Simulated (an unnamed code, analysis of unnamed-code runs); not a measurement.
### A hop of F in SrBrF (P4/nmm), charge +1

The cell holds 47 atoms: 16 Sr, 16 Br and 15 F. Cell: a = 8.352 Å, b = 8.352 Å, c = 14.596 Å, α = 90.0°, β = 90.0°, γ = 90.0°. It derives from SrBrF (space group P4/nmm). Nearest the centre at fractional (0.625, 0.375, 0.500): F35 at 1.40 Å, Sr25 at 2.18 Å, Sr44 at 2.18 Å, Br34 at 2.81 Å, Br39 at 2.82 Å, F36 at 3.23 Å, F24 at 3.24 Å, F11 at 3.30 Å. The cell carries charge +1.

* method: plane-wave PAW DFT, PBEsol; relaxation of all atoms of a defect supercell at fixed charge in a uniform background (and 3 further levels or steps)
* program: the unnamed code and analysis of the unnamed code runs 0.2.0
* settings of one run: cutoff 420 eV, 1×1×1 k-mesh, hop length ideal 2.95278 Å
* cost: 6 runs, 5.2 min in all on 4 threads of Intel Xeon 6975P-C (Granite Rapids), shared host (the runs of this entry)
* notes: The cell carries charge +1 in a uniform background. One k-point samples the zone, so gaps and level spacings can miss the band edges.
* barrier forward: 0.56 eV
* barrier backward: 0.56 eV
* end less start: 0.00 eV
* hop length: 2.81 Å
* band iterations, as the log counts them: 19
* barrier from single points, PBEsol, denser k-mesh: 0.57 eV

The top of the band lies 0.56 eV above the start and 0.56 eV above the end, which are alike in energy and neighbours. With an assumed prefactor of 1e13 per second it gives one hop a second along this one path at about 220 K; whether such hops link up through the crystal wasn't checked.

[Hosts, paths, dates, database ids (printed as entryN), source tags and the programs' standing remarks are cut or masked in the printed files.]
